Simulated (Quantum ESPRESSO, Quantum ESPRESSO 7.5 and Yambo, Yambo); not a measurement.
**Mg2Ge (Fm-3m): G0W0 with Yambo, start to end**

Aim: the G0W0 gap of Mg2Ge (Fm-3m) on PBE, step by step.

Program: Quantum ESPRESSO 7.5 and Yambo 5.3.0. Level of theory: PBE and many-body steps on it, plane waves. Results are calculated unless marked as measured.

Most raw output is cut from this account.

The database entry behind the starting cell differs from later determinations by our own check (0.1 to 0.3 % short, probably kX units), so it need not match the best structure at ambient conditions.

## (1) The starting structure

The structure is cubic, space group Fm-3m (No. 225). Conventional cell: a = 6.378 Å, b = 6.378 Å, c = 6.378 Å, α = 90.00°, β = 90.00°, γ = 90.00°. Mg has 4 Ge at 2.76 Å nearest. Nearest to Ge lie 8 Mg at 2.76 Å. Farther neighbours are not listed.

The cell and positions come from the Crystallography Open Database and are kept as given unless a step says otherwise.

## (2) Ground state

This step: Quantum ESPRESSO 7.5; DFT, PBE, plane waves, norm-conserving pseudopotentials.

The ground-state density comes first.

pw.in

```
&control
  calculation = 'scf'
  prefix = 'x'
  outdir = 'o'
  pseudo_dir = 'pseudo'
/
&system
  ibrav = 0
  nat = 3
  ntyp = 2
  ecutwfc = 116.0
  nbnd = 26
  force_symmorphic = .true.
/
&electrons
  conv_thr = 1e-10
  electron_maxstep = 80
  mixing_beta = 0.5
/
ATOMIC_SPECIES
  Mg 24.305 Mg.upf
  Ge 72.63 Ge.upf
CELL_PARAMETERS angstrom
  0.0000000000 3.1890000000 3.1890000000
  3.1890000000 0.0000000000 3.1890000000
  3.1890000000 3.1890000000 -0.0000000000
ATOMIC_POSITIONS crystal
  Mg 0.2500000000 0.2500000000 0.2500000000
  Mg 0.7500000000 0.7500000000 0.7500000000
  Ge 0.0000000000 0.0000000000 0.0000000000
K_POINTS automatic
  6 6 6 0 0 0
```

Run with:

```sh
$ OMP_NUM_THREADS=1 mpirun -n 4 pw.x -nk 4 -in pw.in > pw.out
```

Elapsed: 16 s, on 4 MPI ranks of Arm Neoverse V1, shared host; peak memory 0.5 GiB; 63 s of CPU time.

This step gave:

| Quantity | Value |
| --- | --- |
| total energy | -10842.8234 eV |
| gap | 0.1347 eV |
| k of the valence top | 0, 0, 0 |
| k of the conduction bottom | 0, -0.5, -0.5 |
| least direct gap | 1.045 eV |

The gap is indirect, with the least direct gap 0.91 eV higher.

## (3) Bands along the symmetry lines

Levels along a band path, at the cheap level, show where the edges lie and whether the meshes to come will hold them.

pw.in

```
&control
  calculation = 'bands'
  prefix = 'x'
  outdir = 'o'
  pseudo_dir = 'pseudo'
/
&system
  ibrav = 0
  nat = 3
  ntyp = 2
  ecutwfc = 116.0
  nbnd = 27
  force_symmorphic = .true.
/
&electrons
  conv_thr = 1e-9
  electron_maxstep = 80
  diago_full_acc = .true.
  diago_thr_init = 5e-6
/
ATOMIC_SPECIES
  Mg 24.305 Mg.upf
  Ge 72.63 Ge.upf
CELL_PARAMETERS angstrom
  0.0000000000 3.1890000000 3.1890000000
  3.1890000000 0.0000000000 3.1890000000
  3.1890000000 3.1890000000 -0.0000000000
ATOMIC_POSITIONS crystal
  Mg 0.2500000000 0.2500000000 0.2500000000
  Mg 0.7500000000 0.7500000000 0.7500000000
  Ge 0.0000000000 0.0000000000 0.0000000000
K_POINTS crystal
  50
  0.00000000 0.00000000 0.00000000 1
  0.06250000 0.00000000 0.06250000 1
  0.12500000 0.00000000 0.12500000 1
  0.18750000 0.00000000 0.18750000 1
  0.25000000 0.00000000 0.25000000 1
  0.31250000 0.00000000 0.31250000 1
  0.37500000 0.00000000 0.37500000 1
  0.43750000 0.00000000 0.43750000 1
  0.50000000 0.00000000 0.50000000 1
  0.51562500 0.03125000 0.51562500 1
  0.53125000 0.06250000 0.53125000 1
  0.54687500 0.09375000 0.54687500 1
  0.56250000 0.12500000 0.56250000 1
  0.57812500 0.15625000 0.57812500 1
  0.59375000 0.18750000 0.59375000 1
  0.60937500 0.21875000 0.60937500 1
  0.62500000 0.25000000 0.62500000 1
  0.37500000 0.37500000 0.75000000 1
  0.32812500 0.32812500 0.65625000 1
  0.28125000 0.28125000 0.56250000 1
  0.23437500 0.23437500 0.46875000 1
  0.18750000 0.18750000 0.37500000 1
  0.14062500 0.14062500 0.28125000 1
  0.09375000 0.09375000 0.18750000 1
  0.04687500 0.04687500 0.09375000 1
  0.00000000 0.00000000 0.00000000 1
  0.06250000 0.06250000 0.06250000 1
  0.12500000 0.12500000 0.12500000 1
  0.18750000 0.18750000 0.18750000 1
  0.25000000 0.25000000 0.25000000 1
  0.31250000 0.31250000 0.31250000 1
  0.37500000 0.37500000 0.37500000 1
  0.43750000 0.43750000 0.43750000 1
  0.50000000 0.50000000 0.50000000 1
  0.50000000 0.46875000 0.53125000 1
  0.50000000 0.43750000 0.56250000 1
  0.50000000 0.40625000 0.59375000 1
  0.50000000 0.37500000 0.62500000 1
  0.50000000 0.34375000 0.65625000 1
  0.50000000 0.31250000 0.68750000 1
  0.50000000 0.28125000 0.71875000 1
  0.50000000 0.25000000 0.75000000 1
  0.50000000 0.21875000 0.71875000 1
  0.50000000 0.18750000 0.68750000 1
  0.50000000 0.15625000 0.65625000 1
  0.50000000 0.12500000 0.62500000 1
  0.50000000 0.09375000 0.59375000 1
  0.50000000 0.06250000 0.56250000 1
  0.50000000 0.03125000 0.53125000 1
  0.50000000 0.00000000 0.50000000 1
```

The job ended after 11 s (4 MPI ranks; peak memory 0.41 GiB; 45 s of CPU time).

This step gave:

- gap: 0.1347 eV
- k of the valence top: 0, 0, 0
- k of the conduction bottom: 0.5, 0, 0.5
- least direct gap: 1.045 eV

The gap is 0.135 eV, as in the run before at this level.

The electronic bands at the labelled points (eV, zero at the top of the highest filled band):

```
    point  band 18  band 19  band 20  band 21  band 22  band 23  band 24  band 25
        Γ    -9.77     0.00     0.00     0.00     1.05     2.81     2.81     2.81
  halfway    -9.10    -2.73    -1.30    -1.30     1.37     1.74     5.12     5.12
        X    -8.06    -4.55    -2.02    -2.02     0.13     0.54     7.92     7.92
  halfway    -8.05    -4.44    -2.67    -1.94     0.38     1.35     7.19     7.23
        U    -8.08    -4.11    -3.52    -1.69     0.70     3.13     6.06     6.10
jump to K    -8.08    -4.11    -3.52    -1.69     0.70     3.13     6.06     6.10
  halfway    -9.04    -3.17    -2.01    -0.40     2.28     3.61     3.67     3.70
        Γ    -9.77     0.00     0.00     0.00     1.05     2.81     2.81     2.81
  halfway    -9.27    -3.01    -0.45    -0.45     1.40     3.25     3.25     4.78
        L    -8.52    -4.87    -0.74    -0.74     1.01     2.75     2.75     4.84
  halfway    -8.30    -4.48    -2.61    -1.52     2.26     2.37     4.73     5.33
        W    -8.03    -3.69    -3.69    -2.72     2.78     3.73     3.78     3.78
  halfway    -8.04    -4.33    -2.73    -2.43     1.13     1.64     5.87     6.34
        X    -8.06    -4.55    -2.02    -2.02     0.13     0.54     7.92     7.92
```

## (4) Empty states on the mesh, 4×4×4 mesh, 89 bands

The sums over transitions need many empty states on a uniform mesh; this step solves for them.

pw.in

```
&control
  calculation = 'nscf'
  prefix = 'x'
  outdir = 'o'
  pseudo_dir = 'pseudo'
/
&system
  ibrav = 0
  nat = 3
  ntyp = 2
  ecutwfc = 116.0
  nbnd = 89
  force_symmorphic = .true.
/
&electrons
  conv_thr = 1e-9
  electron_maxstep = 80
  diago_full_acc = .true.
  diago_thr_init = 5e-6
/
ATOMIC_SPECIES
  Mg 24.305 Mg.upf
  Ge 72.63 Ge.upf
CELL_PARAMETERS angstrom
  0.0000000000 3.1890000000 3.1890000000
  3.1890000000 0.0000000000 3.1890000000
  3.1890000000 3.1890000000 -0.0000000000
ATOMIC_POSITIONS crystal
  Mg 0.2500000000 0.2500000000 0.2500000000
  Mg 0.7500000000 0.7500000000 0.7500000000
  Ge 0.0000000000 0.0000000000 0.0000000000
K_POINTS automatic
  4 4 4 0 0 0
```

Run time: 11 s. Hardware: 4 MPI ranks; peak memory 0.6 GiB.

This step gave:

```
gap                                                           : 0.1347 eV
k of the valence top                                          : 0, 0, 0
k of the conduction bottom                                    : 0, -0.5, -0.5
least direct gap                                              : 1.045 eV
k points computed                                             : 8
lowest point of the top converged band, above the valence top : 50.9920 eV
```

On this mesh the gap is 0.135 eV.

## (5) Conversion and set-up

This step: Yambo 5.3.0; conversion and set-up on PBE, plane waves, norm-conserving pseudopotentials.

The states are converted to the many-body program's format and the q mesh is built.

Run with:

```sh
$ (cd o/x.save; p2y > p2y.log; mv SAVE ../..); yambo > setup.log
```

## (6) Screening and self-energy, 4×4×4 mesh, 89 bands, screening to 115.6 eV

G0W0 replaces the xc potential by the self-energy, built once from these orbitals. Only a window of levels is corrected, while the sums run over the empty bands that the input names.

This step: G0W0 on PBE, plane waves, norm-conserving pseudopotentials.

gw1.in

```
HF_and_locXC
gw0
dyson
ppa
em1d
rim_cut
RandQpts= 1000000
RandGvec= 1 RL
EXXRLvcs= 116 Ry
VXCRLvcs= 464 Ry
Chimod= "HARTREE"
% BndsRnXp
 1 | 89 |
%
NGsBlkXp= 8.5 Ry
% LongDrXp
 1 | 1 | 1 |
%
% GbndRnge
 1 | 89 |
%
DysSolver= "n"
ExtendOut
PPAPntXp= 27.21138 eV
% QPkrange
 1 | 8 | 18 | 26 |
%
```

Run with:

```sh
$ OMP_NUM_THREADS=1 mpirun -n 4 yambo -F gw1.in -J gw1 -C gw1 > gw1.log
```

Numbers from this step:

- G0W0 gap on the mesh: 0.3775 eV
- starting gap on the mesh: 0.1347 eV
- k of the valence top: 0, 0, 0
- k of the conduction bottom: 0, -0.5, -0.5
- least direct G0W0 gap on the computed points: 1.596 eV
- Z at the valence top: 0.7762
- Z at the conduction bottom: 0.7880

The gap on the mesh goes from 0.13 eV to 0.38 eV, a correction of +0.24 eV.

Limits: finite bands, cutoff and mesh; no spin-orbit coupling; coarse k mesh. v1 is the top filled band, c1 the lowest empty one. Levels before and after the correction, in eV, zero at the valence-band top of each column:

```
           conduction bottom  valence top
Kohn-Sham               0.13         0.00
     G0W0               0.38         0.00
```

```
                         level  energy (eV)
Kohn-Sham              Γ v3-v1        0.000
Kohn-Sham                 Γ c1        1.045
Kohn-Sham              Γ c2-c3        2.810
Kohn-Sham     (0 -0.5 -0.5) v3       -4.547
Kohn-Sham  (0 -0.5 -0.5) v2-v1       -2.022
Kohn-Sham     (0 -0.5 -0.5) c1        0.135
Kohn-Sham     (0 -0.5 -0.5) c2        0.543
Kohn-Sham     (0 -0.5 -0.5) c3        7.923
     G0W0              Γ v3-v1        0.000
     G0W0                 Γ c1        1.596
     G0W0              Γ c2-c3        3.291
     G0W0     (0 -0.5 -0.5) v3       -4.744
     G0W0  (0 -0.5 -0.5) v2-v1       -2.151
     G0W0     (0 -0.5 -0.5) c1        0.377
     G0W0     (0 -0.5 -0.5) c2        0.917
     G0W0     (0 -0.5 -0.5) c3        8.380
```

## (7) Where the time went

Times are wall times on the hardware named with each run, good to a factor of about two.

```
                          step     time  memory (GiB)
                  ground state     16 s           0.5
bands along the symmetry lines     11 s          0.41
      empty states on the mesh     11 s           0.6
```

## (8) Results

```yaml
pbe_gap: 0.13 eV, indirect
g0w0_gap_on_the_mesh: 0.38 eV
gw_settings: 4×4×4 mesh, 89 bands, screening to 115.6 eV, Godby-Needs plasmon pole
known_limits: not at the basis limit; no spin-orbit coupling; coarse k mesh
```

In words: G0W0 moves the gap on the mesh from 0.13 eV to 0.38 eV (+0.24 eV), with Z of 0.78 and 0.79 at the edges. The dearest step here is «screening and self-energy». Bands and cutoff are finite, so the gap is not at the basis limit. The miss can reach some tenths of an eV and take either sign; the mesh is an error of its own. The 4×4×4 mesh is coarse for this cell, which bears on the long-range parts of exchange and screening. The many-body steps are scalar-relativistic: spin-orbit coupling is not in them.

[Paths, hosts, dates, memory and timing lines, banners, echoed tables and standing remarks are left out of the program output.]

[Logs are printed without paths, hosts, clocks, repeated set-up lines and the standing remarks that a program may print on its own settings, such as how far it seeks lower states.]

[Runs of the session that timed out or met a known fault of the program may be left out.]

[Hosts, paths, dates, database ids (printed as entryN), source tags and the programs' standing remarks are cut or masked in the printed files.]
